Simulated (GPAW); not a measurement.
**Cl K ELNES/XANES of RbCl (Pm-3m) from DFT**

How does the Cl K edge of RbCl (Pm-3m) move when the bonds are compressed or stretched?

Method: X-ray absorption from dipole matrix elements to empty bands, plane-wave PAW LDA, in GPAW 26.7.0.

This is a report of a sequence of runs, with most program output left out.

### 1. The starting structure

The structure is cubic, space group Pm-3m (No. 221). Conventional cell: a = 3.740 Å, b = 3.740 Å, c = 3.740 Å, α = 90.00°, β = 90.00°, γ = 90.00°. Nearest to Rb lie 8 Cl at 3.24 Å. Nearest to Cl lie 8 Rb at 3.24 Å. Farther neighbours and most contacts between anions are not listed.

Coordinates:

```xyz
2
Lattice="3.7400 0.0000 0.0000 0.0000 3.7400 0.0000 0.0000 0.0000 3.7400" Properties=species:S:1:pos:R:3 pbc="T T T"
Rb    0.0000    0.0000    0.0000
Cl    1.8700    1.8700    1.8700
```

### 2. The field without a hole

A plain self-consistent run shows whether there is a gap, which decides the set-up of the core-hole run.

scf.py reads:

```python
import numpy as np
from ase import Atoms
from ase.parallel import parprint, paropen
from gpaw import GPAW, PW, FermiDirac, Mixer, MixerDif, setup_paths
from gpaw.test import gen
setup_paths.insert(0, '.')
gen('Cl', name='nch1s', xcname='LDA', corehole=(1, 0, 0), write_xml=True)
from gpaw.mpi import world
world.barrier()

atoms = Atoms('RbCl',
    cell=[[3.74, 0, 0],
     [0, 3.74, 0],
     [0, 0, 3.74]],
    scaled_positions=[[0, 0, 0],
     [0.5, 0.5, 0.5]],
    pbc=True)
atoms.calc = calc = GPAW(legacy_gpaw=True, mode=PW(430), xc='LDA', setups={1: 'nch1s'},
    kpts={'size': (7, 7, 7), 'gamma': True}, occupations=FermiDirac(0.05),
    charge=0, mixer=Mixer(0.1, 5, 50), maxiter=150,
    convergence={'density': 0.0001}, txt='scf.txt')
energy = atoms.get_potential_energy() + calc.get_reference_energy()
ef = calc.get_fermi_level()
out = dict(energy=energy, fermi=ef, forces=atoms.get_forces().tolist())
parprint(f'all-electron energy {energy:.4f} eV, Fermi level {ef:.4f} eV')
ev = np.array([[calc.get_eigenvalues(k, s) for k in range(len(calc.get_ibz_k_points()))] for s in range(calc.get_number_of_spins())])
out['homo'], out['lumo'], out['counts'] = ev[ev < ef].max(), ev[ev > ef].min(), sorted(set((ev < ef).sum((0, 2)).tolist()))
out['filled'] = (ev[:, 0] < ef).sum(1).tolist()
import json
with paropen('out.json', 'w') as f:
    json.dump(out, f)
```

The run is started by

```sh
OMP_NUM_THREADS=1 mpirun -n 2 gpaw python scf.py
```

Elapsed: 4.5 s, on 2 MPI ranks of Arm Neoverse V1, shared host; peak memory 0.16 GiB.

The mesh shows a gap of 5.34 eV, so the hole is first treated in a charged cell, without the excited electron.

### 3. Supercell without a hole, the energy reference

The photon energy needs a difference of total energies, so the cell and mesh of the coming hole run are first run without a hole.

Changes to scf.py since step 2:

```diff
@@ -10,11 +10,17 @@
 
-atoms = Atoms('RbCl',
-    cell=[[3.74, 0, 0],
-     [0, 3.74, 0],
-     [0, 0, 3.74]],
+atoms = Atoms('Rb4Cl4',
+    cell=[[3.74, 3.74, 3.74],
+     [-3.74, 3.74, -3.74],
+     [-3.74, -3.74, 3.74]],
     scaled_positions=[[0, 0, 0],
-     [0.5, 0.5, 0.5]],
+     [0, 0.5, 0.5],
+     [0.5, 0, 0.5],
+     [0.5, 0.5, 0],
+     [0.5, 0, 0],
+     [0.5, 0.5, 0.5],
+     [0, 0, 0.5],
+     [0, 0.5, 0]],
     pbc=True)
-atoms.calc = calc = GPAW(legacy_gpaw=True, mode=PW(430), xc='LDA', setups={1: 'nch1s'},
-    kpts={'size': (7, 7, 7), 'gamma': True}, occupations=FermiDirac(0.05),
+atoms.calc = calc = GPAW(legacy_gpaw=True, mode=PW(430), xc='LDA', setups={4: 'nch1s'},
+    kpts={'size': (4, 4, 4), 'gamma': True}, occupations=FermiDirac(0.02),
     charge=0, mixer=Mixer(0.1, 5, 50), maxiter=150,
```

Elapsed: 19 s, on 2 MPI ranks; peak memory 0.24 GiB; 37 s of CPU time.

Reference energy: -374132.386 eV with the cores included.

### 4. Spectrum with FCH, Cl atom 2

The holes are 6.5 Å apart. In GPAW the data set carries the hole's charge, so charge=0 means a charged cell and charge=-1 a neutral one. The excited electron is left out and a uniform background balances the charge. After the field has converged, empty bands are computed with the density fixed and the dipole matrix elements are summed.

The absorber has 8 Rb at 3.24 Å (cubic, site symmetry m-3m).

xas.py reads:

```python
import numpy as np
from ase import Atoms
from ase.parallel import parprint, paropen
from gpaw import GPAW, PW, FermiDirac, Mixer, MixerDif, setup_paths
from gpaw.test import gen
setup_paths.insert(0, '.')
gen('Cl', name='fch1s', xcname='LDA', corehole=(1, 0, 1), write_xml=True)
from gpaw.mpi import world
world.barrier()

atoms = Atoms('Rb4Cl4',
    cell=[[3.74, 3.74, 3.74],
     [-3.74, 3.74, -3.74],
     [-3.74, -3.74, 3.74]],
    scaled_positions=[[0, 0, 0],
     [0, 0.5, 0.5],
     [0.5, 0, 0.5],
     [0.5, 0.5, 0],
     [0.5, 0, 0],
     [0.5, 0.5, 0.5],
     [0, 0, 0.5],
     [0, 0.5, 0]],
    pbc=True)
atoms.calc = calc = GPAW(legacy_gpaw=True, mode=PW(430), xc='LDA', setups={4: 'fch1s'},
    kpts={'size': (4, 4, 4), 'gamma': True}, occupations=FermiDirac(0.02),
    charge=0, mixer=Mixer(0.1, 5, 50), maxiter=150,
    convergence={'density': 0.0001}, txt='scf.txt')
energy = atoms.get_potential_energy() + calc.get_reference_energy()
ef = calc.get_fermi_level()
out = dict(energy=energy, fermi=ef, forces=atoms.get_forces().tolist())
parprint(f'all-electron energy {energy:.4f} eV, Fermi level {ef:.4f} eV')
ev = np.array([[calc.get_eigenvalues(k, s) for k in range(len(calc.get_ibz_k_points()))] for s in range(calc.get_number_of_spins())])
out['homo'], out['lumo'], out['counts'] = ev[ev < ef].max(), ev[ev > ef].min(), sorted(set((ev < ef).sum((0, 2)).tolist()))
out['filled'] = (ev[:, 0] < ef).sum(1).tolist()

from ase.units import Ha
from gpaw.xas import dipole_matrix_elements
nb = int(calc.get_number_of_electrons() / 2) + 127
top, nb = nb, nb + 8 + nb // 12
nscf = calc.fixed_density(kpts={'size': (4, 4, 4), 'gamma': True}, nbands=nb,
    convergence={'bands': top, 'eigenstates': 1e-5}, maxiter=60, txt='nscf.txt')
cell = atoms.cell.array
ops = [cell.T @ U.T @ np.linalg.inv(cell.T) for U in nscf.wfs.kd.symmetry.op_scc]
filled = [32]  # bands filled in the ground state, by spin
E = np.arange(-6, 34, 0.1)
fwhm = np.interp(E, [4, 25], [0.9, 3.5])
Y, X, zero, highest = 0, 0, 1e9, 1e9
for spin in range(nscf.get_number_of_spins()):
    wfs = nscf.wfs
    A = dipole_matrix_elements(wfs.setups[4])
    eps = np.zeros((wfs.kd.nibzkpts, nb))
    d = np.zeros((3, A.shape[1], wfs.kd.nibzkpts, nb), complex)
    for kpt in wfs.kpt_u:
        if kpt.s == spin and 4 in kpt.P_ani:
            eps[kpt.k] = kpt.eps_n * Ha
            d[:, :, kpt.k] = (kpt.weight * wfs.nspins / 2) ** 0.5 * np.inner(A, kpt.P_ani[4])
    world.sum(eps)
    world.sum(d)
    T = np.einsum('amkn,bmkn->abkn', d, d.conj()).real
    T = sum(np.einsum('ai,ijkn,bj->abkn', R, T, R) for R in ops) / len(ops)
    empty = np.ones_like(eps, bool) & (np.arange(nb) >= filled[spin])
    zero, highest = min(zero, eps[empty].min()), min(highest, eps[:, top - 1].min())
    lines = [(eps, T, empty)] if spin == 0 else lines + [(eps, T, empty)]
for eps, T, empty in lines:
    f = np.einsum('aakn->akn', T).reshape(3, -1)
    x = eps.ravel() - zero
    w = np.interp(x, E, fwhm) / 2.35482
    g = np.exp(-0.5 * ((E[:, None] - x) / w) ** 2) / (w * (2 * np.pi) ** 0.5)
    Y = Y + (f * empty.ravel()) @ g.T
    X = X + (f * ~empty.ravel()) @ g.T
out.update(E=E.round(2).tolist(), xas=Y.tolist(), xes=X.tolist(), zero=zero, valid=highest - zero, nk=len(eps), nb=nb)
for i in range(0, len(E), 10):
    parprint(f'{E[i]:7.2f}', *(f'{v:10.3e}' for v in Y[:, i]))
import json
with paropen('out.json', 'w') as f:
    json.dump(out, f)
```

The run is started by

```sh
OMP_NUM_THREADS=1 mpirun -n 2 gpaw python xas.py
```

Run time: 2.2 min. Hardware: 2 MPI ranks; peak memory 0.38 GiB.

The Cl K spectrum, Cl atom 2, full core hole (charged cell) (energy from the lowest empty level; intensity scaled to a mean of 1 over the first 20 eV):

```tsv
E (eV)	intensity
-2.0	0.00
-1.5	0.00
-1.0	0.00
-0.5	0.00
0.0	0.01
0.5	0.08
1.0	0.21
1.5	0.65
2.0	1.26
2.5	1.50
3.0	1.71
3.5	1.52
4.0	1.72
4.5	2.05
5.0	2.11
5.5	1.94
6.0	1.62
6.5	1.06
7.0	0.64
7.5	0.41
8.0	0.35
8.5	0.46
9.0	0.61
9.5	0.69
10.0	0.67
10.5	0.55
11.0	0.46
11.5	0.48
12.0	0.60
12.5	0.73
13.0	0.83
13.5	0.88
14.0	0.90
14.5	0.92
15.0	0.94
15.5	0.96
16.0	0.98
16.5	1.04
17.0	1.15
17.5	1.27
18.0	1.37
18.5	1.40
19.0	1.35
19.5	1.25
20.0	1.13
20.5	1.02
21.0	0.94
21.5	0.87
22.0	0.82
22.5	0.81
23.0	0.84
23.5	0.91
24.0	0.99
24.5	1.07
25.0	1.13
25.5	1.16
26.0	1.15
26.5	1.13
27.0	1.08
27.5	1.02
28.0	0.95
```

Main maxima below 24 eV (height): 3.1 eV (1.71), 4.8 eV (2.13), 9.6 eV (0.70) and 18.4 eV (1.40). A K edge sees empty p states on the absorber.

The hole costs E(hole) − E(ground) = 2819.99 eV, and the lowest empty level of the hole cell on the spectrum's mesh lies at 6.93 eV, which puts the zero at 2826.92 eV. One term is added: -17.80 eV, since the hole is spin-paired here and a spin-polarised one costs that much less in the free atom (computed apart). The photon energy is then 2809.12 eV. The functional and the charged cell's background leave an error in such absolute values: in the free atom LDA prices this hole 9.7 eV below PBE (computed apart), and PBE is itself good to a few eV.

### 5. Reference energy of the supercell

The cell changes for the next run, so it gets a reference energy of its own.

The cell differs from the one that the last finished run ended in (a 6.478 → 6.346 Å, b 6.478 → 6.346 Å, c 6.478 → 6.346 Å).

Changes to scf.py since step 3:

```diff
@@ -11,5 +11,5 @@
 atoms = Atoms('Rb4Cl4',
-    cell=[[3.74, 3.74, 3.74],
-     [-3.74, 3.74, -3.74],
-     [-3.74, -3.74, 3.74]],
+    cell=[[3.66365205, 3.66365205, 3.66365205],
+     [-3.66365205, 3.66365205, -3.66365205],
+     [-3.66365205, -3.66365205, 3.66365205]],
     scaled_positions=[[0, 0, 0],
```

The run is started by

```sh
OMP_NUM_THREADS=1 mpirun -n 2 gpaw python scf.py
```

The job ended after 17 s (2 MPI ranks; peak memory 0.24 GiB).

Reference energy: -374132.207 eV with the cores included.

### 6. Spectrum with FCH, Cl atom 2

Shorter bonds are expected to push antibonding states and scattering resonances up, and longer ones down; the cell is scaled to test that.

Changed against the first core-hole run: volume scale from 1 to 0.94.

Changes to xas.py since step 4:

```diff
@@ -11,5 +11,5 @@
 atoms = Atoms('Rb4Cl4',
-    cell=[[3.74, 3.74, 3.74],
-     [-3.74, 3.74, -3.74],
-     [-3.74, -3.74, 3.74]],
+    cell=[[3.66365205, 3.66365205, 3.66365205],
+     [-3.66365205, 3.66365205, -3.66365205],
+     [-3.66365205, -3.66365205, 3.66365205]],
     scaled_positions=[[0, 0, 0],
@@ -37,5 +37,5 @@
 from gpaw.xas import dipole_matrix_elements
-nb = int(calc.get_number_of_electrons() / 2) + 127
+nb = int(calc.get_number_of_electrons() / 2) + 120
 top, nb = nb, nb + 8 + nb // 12
-nscf = calc.fixed_density(kpts={'size': (4, 4, 4), 'gamma': True}, nbands=nb,
+nscf = calc.fixed_density(kpts={'size': (5, 5, 5), 'gamma': True}, nbands=nb,
     convergence={'bands': top, 'eigenstates': 1e-5}, maxiter=60, txt='nscf.txt')
```

The run is started by

```sh
OMP_NUM_THREADS=1 mpirun -n 2 gpaw python xas.py
```

The job ended after 2.7 min (2 MPI ranks; peak memory 0.41 GiB).

```tsv
E (eV)	first run	this run
-2.0	0.00	0.00
-1.0	0.00	0.00
0.0	0.01	0.02
1.0	0.21	0.30
2.0	1.26	1.26
3.0	1.71	1.66
4.0	1.72	1.92
5.0	2.11	1.93
6.0	1.62	1.54
7.0	0.64	0.89
8.0	0.35	0.46
9.0	0.61	0.48
10.0	0.67	0.67
11.0	0.46	0.58
12.0	0.60	0.58
13.0	0.83	0.77
14.0	0.90	0.91
15.0	0.94	0.94
16.0	0.98	0.95
17.0	1.15	0.99
18.0	1.37	1.19
19.0	1.35	1.34
20.0	1.13	1.26
21.0	0.94	1.04
22.0	0.82	0.85
23.0	0.84	0.79
24.0	0.99	0.88
25.0	1.13	1.02
26.0	1.15	1.13
27.0	1.08	1.18
28.0	0.95	1.12
```

This run also has another mesh (5×5×5 against 4×4×4), so the 11 % r.m.s. difference can't be laid on the changed setting alone. The highest intensity below 16 eV goes from 4.8 eV (2.13) to 5.3 eV (2.08).

The photon energy of the zero moves by +0.30 eV.

### 7. Supercell without a hole, the energy reference

The cell differs from the one that the last finished run ended in (a 6.346 → 6.412 Å, b 6.346 → 6.412 Å, c 6.346 → 6.412 Å).

Changes to scf.py since step 5:

```diff
@@ -11,5 +11,5 @@
 atoms = Atoms('Rb4Cl4',
-    cell=[[3.66365205, 3.66365205, 3.66365205],
-     [-3.66365205, 3.66365205, -3.66365205],
-     [-3.66365205, -3.66365205, 3.66365205]],
+    cell=[[3.70221964, 3.70221964, 3.70221964],
+     [-3.70221964, 3.70221964, -3.70221964],
+     [-3.70221964, -3.70221964, 3.70221964]],
     scaled_positions=[[0, 0, 0],
```

The run is started by

```sh
OMP_NUM_THREADS=1 mpirun -n 2 gpaw python scf.py
```

Wall time 18 s (2 MPI ranks); peak memory 0.24 GiB; 36 s of CPU time.

Reference energy: -374132.320 eV with the cores included.

### 8. Spectrum with FCH, Cl atom 2

Changed against the first core-hole run: volume scale from 1 to 0.97.

Changes to xas.py since step 6:

```diff
@@ -11,5 +11,5 @@
 atoms = Atoms('Rb4Cl4',
-    cell=[[3.66365205, 3.66365205, 3.66365205],
-     [-3.66365205, 3.66365205, -3.66365205],
-     [-3.66365205, -3.66365205, 3.66365205]],
+    cell=[[3.70221964, 3.70221964, 3.70221964],
+     [-3.70221964, 3.70221964, -3.70221964],
+     [-3.70221964, -3.70221964, 3.70221964]],
     scaled_positions=[[0, 0, 0],
@@ -37,3 +37,3 @@
 from gpaw.xas import dipole_matrix_elements
-nb = int(calc.get_number_of_electrons() / 2) + 120
+nb = int(calc.get_number_of_electrons() / 2) + 123
 top, nb = nb, nb + 8 + nb // 12
```

The run is started by

```sh
OMP_NUM_THREADS=1 mpirun -n 2 gpaw python xas.py
```

It took 2.8 min on 2 MPI ranks; peak memory 0.41 GiB; 5.5 min of CPU time.

```tsv
E (eV)	first run	this run
-2.0	0.00	0.00
-1.0	0.00	0.00
0.0	0.01	0.02
1.0	0.21	0.26
2.0	1.26	1.26
3.0	1.71	1.65
4.0	1.72	1.86
5.0	2.11	2.02
6.0	1.62	1.53
7.0	0.64	0.78
8.0	0.35	0.42
9.0	0.61	0.50
10.0	0.67	0.68
11.0	0.46	0.55
12.0	0.60	0.58
13.0	0.83	0.78
14.0	0.90	0.90
15.0	0.94	0.96
16.0	0.98	0.97
17.0	1.15	1.06
18.0	1.37	1.27
19.0	1.35	1.36
20.0	1.13	1.21
21.0	0.94	0.98
22.0	0.82	0.82
23.0	0.84	0.82
24.0	0.99	0.94
25.0	1.13	1.07
26.0	1.15	1.15
27.0	1.08	1.15
28.0	0.95	1.05
```

This run also has another mesh (5×5×5 against 4×4×4), so the 7 % r.m.s. difference can't be laid on the changed setting alone. The highest intensity below 16 eV goes from 4.8 eV (2.13) to 5.3 eV (2.11).

The photon energy of the zero moves by +0.14 eV.

### 9. Reference energy of the supercell

The cell differs from the one that the last finished run ended in (a 6.412 → 6.605 Å, b 6.412 → 6.605 Å, c 6.412 → 6.605 Å).

Changes to scf.py since step 7:

```diff
@@ -11,5 +11,5 @@
 atoms = Atoms('Rb4Cl4',
-    cell=[[3.70221964, 3.70221964, 3.70221964],
-     [-3.70221964, 3.70221964, -3.70221964],
-     [-3.70221964, -3.70221964, 3.70221964]],
+    cell=[[3.81335196, 3.81335196, 3.81335196],
+     [-3.81335196, 3.81335196, -3.81335196],
+     [-3.81335196, -3.81335196, 3.81335196]],
     scaled_positions=[[0, 0, 0],
```

The run is started by

```sh
OMP_NUM_THREADS=1 mpirun -n 2 gpaw python scf.py
```

The job ended after 20 s (2 MPI ranks; peak memory 0.24 GiB; 40 s of CPU time).

Reference energy: -374132.410 eV with the cores included.

### 10. Spectrum with FCH, Cl atom 2

Changed against the first core-hole run: volume scale from 1 to 1.06.

Changes to xas.py since step 8:

```diff
@@ -11,5 +11,5 @@
 atoms = Atoms('Rb4Cl4',
-    cell=[[3.70221964, 3.70221964, 3.70221964],
-     [-3.70221964, 3.70221964, -3.70221964],
-     [-3.70221964, -3.70221964, 3.70221964]],
+    cell=[[3.81335196, 3.81335196, 3.81335196],
+     [-3.81335196, 3.81335196, -3.81335196],
+     [-3.81335196, -3.81335196, 3.81335196]],
     scaled_positions=[[0, 0, 0],
@@ -37,5 +37,5 @@
 from gpaw.xas import dipole_matrix_elements
-nb = int(calc.get_number_of_electrons() / 2) + 123
+nb = int(calc.get_number_of_electrons() / 2) + 135
 top, nb = nb, nb + 8 + nb // 12
-nscf = calc.fixed_density(kpts={'size': (5, 5, 5), 'gamma': True}, nbands=nb,
+nscf = calc.fixed_density(kpts={'size': (4, 4, 4), 'gamma': True}, nbands=nb,
     convergence={'bands': top, 'eigenstates': 1e-5}, maxiter=60, txt='nscf.txt')
```

The run is started by

```sh
OMP_NUM_THREADS=1 mpirun -n 2 gpaw python xas.py
```

Run time: 2.5 min. Hardware: 2 MPI ranks; peak memory 0.4 GiB.

```tsv
E (eV)	first run	this run
-2.0	0.00	0.00
-1.0	0.00	0.00
0.0	0.01	0.01
1.0	0.21	0.17
2.0	1.26	1.17
3.0	1.71	1.71
4.0	1.72	1.63
5.0	2.11	2.19
6.0	1.62	1.53
7.0	0.64	0.48
8.0	0.35	0.32
9.0	0.61	0.66
10.0	0.67	0.64
11.0	0.46	0.44
12.0	0.60	0.63
13.0	0.83	0.80
14.0	0.90	0.92
15.0	0.94	1.01
16.0	0.98	1.09
17.0	1.15	1.32
18.0	1.37	1.45
19.0	1.35	1.27
20.0	1.13	1.03
21.0	0.94	0.87
22.0	0.82	0.84
23.0	0.84	0.95
24.0	0.99	1.09
25.0	1.13	1.13
26.0	1.15	1.07
27.0	1.08	0.96
28.0	0.95	0.85
```

The scaled spectrum changes by 8 % r.m.s. The highest intensity below 16 eV goes from 4.8 eV (2.13) to 4.9 eV (2.20).

The photon energy of the zero moves by -0.27 eV.

### 11. The volumes side by side

```tsv
volume	nearest distance (Å)	shift of the zero (eV)	maximum 1 (eV above own zero)	maximum 2 (eV above own zero)	maximum 3 (eV above own zero)
0.94	3.173	+0.30	5.3	10.1	19.2
0.97	3.206	+0.14	5.3	10.0	18.9
1	3.239	+0.00	4.8	9.6	18.4
1.06	3.302	-0.27	4.9	9.5	17.9
```

The curves, each shifted by its zero's change so that they share one photon-energy axis, counted from the zero at V × 1:

```tsv
E (eV)	V × 0.94	V × 0.97	V × 1	V × 1.06
-2.0	0.00	0.00	0.00	0.00
-1.0	0.00	0.00	0.00	0.00
0.0	0.00	0.01	0.01	0.04
1.0	0.15	0.19	0.21	0.32
2.0	1.02	1.13	1.26	1.47
3.0	1.52	1.62	1.71	1.57
4.0	1.81	1.79	1.72	1.94
5.0	1.77	1.94	2.11	2.14
6.0	1.83	1.66	1.62	1.14
7.0	1.12	0.90	0.64	0.36
8.0	0.52	0.43	0.35	0.40
9.0	0.44	0.47	0.61	0.71
10.0	0.63	0.67	0.67	0.56
11.0	0.62	0.58	0.46	0.47
12.0	0.55	0.56	0.60	0.69
13.0	0.71	0.75	0.83	0.83
14.0	0.88	0.88	0.90	0.95
15.0	0.93	0.95	0.94	1.02
16.0	0.95	0.97	0.98	1.14
17.0	0.97	1.04	1.15	1.38
18.0	1.12	1.24	1.37	1.43
19.0	1.31	1.36	1.35	1.20
20.0	1.31	1.25	1.13	0.98
21.0	1.11	1.01	0.94	0.84
22.0	0.89	0.83	0.82	0.85
23.0	0.79	0.81	0.84	0.99
24.0	0.85	0.92	0.99	1.11
25.0	0.98	1.05	1.13	1.12
26.0	1.10	1.14	1.15	1.04
27.0	1.18	1.16	1.08	0.93
28.0	1.15	1.07	0.95	0.83
```

### 12. What came out

```yaml
absorber_and_edge: Cl K, atom 2 of the ground-state input (counted from 1)
surroundings: 8 Rb at 3.24 Å (cubic, site symmetry m-3m)
highest_intensity_below_16_ev: 4.8 eV above the zero, height 2.13
photon_energy_of_the_zero_with_the_added_terms: 2809.1 eV (raw 2826.9 eV; LDA puts this hole about 10 eV below PBE, itself good to a few eV)
```

**Reading.** From V × 0.94 to V × 1.06 the nearest distance grows by 0.130 Å and the zero moves by -0.56 eV. Above their own zero, the maxima move from 5.3 to 4.9 eV, from 10.1 to 9.5 eV and from 19.2 to 17.9 eV. The one highest in energy moves most, in the direction that the rule ΔE·R² ≈ constant for scattering resonances gives. The meshes differ between volumes, which adds to the changes. The Cl K edge of atom 2, with 8 Rb at 3.24 Å (cubic, site symmetry m-3m), has its highest intensity of the first 16 eV at 4.8 eV above the zero, near 2814 eV in photon energy (LDA puts this hole about 10 eV below PBE, itself good to a few eV), 2.1 times the mean level of the first 20 eV (Gaussian full width 0.9 eV up to 4 eV, rising linearly to 3.5 eV at 25 eV). The mesh is coarse (0.30 Å⁻¹ between points), so small maxima may be mesh ripples. Lifetime broadening is put in by hand, and intensities beyond about 20 eV depend on it and on the partial waves. The structure is a published determination, not relaxed.

[Logs are printed without paths, hosts, clocks, repeated set-up lines and the standing remarks that a program may print on its own settings, such as how far it seeks lower states.]

[Hosts, paths, dates, database ids (printed as entryN), source tags and the programs' standing remarks are cut or masked in the printed files.]

[Lists of maxima count a maximum above −3 eV only where it reaches 4 % of the highest in the window and stands out from its surroundings by 2 % of it (1.5 % where it reaches 55 %); shoulders and weaker maxima are passed over, and of the rest the first, up to two pre-edge ones and the few strongest are named.]
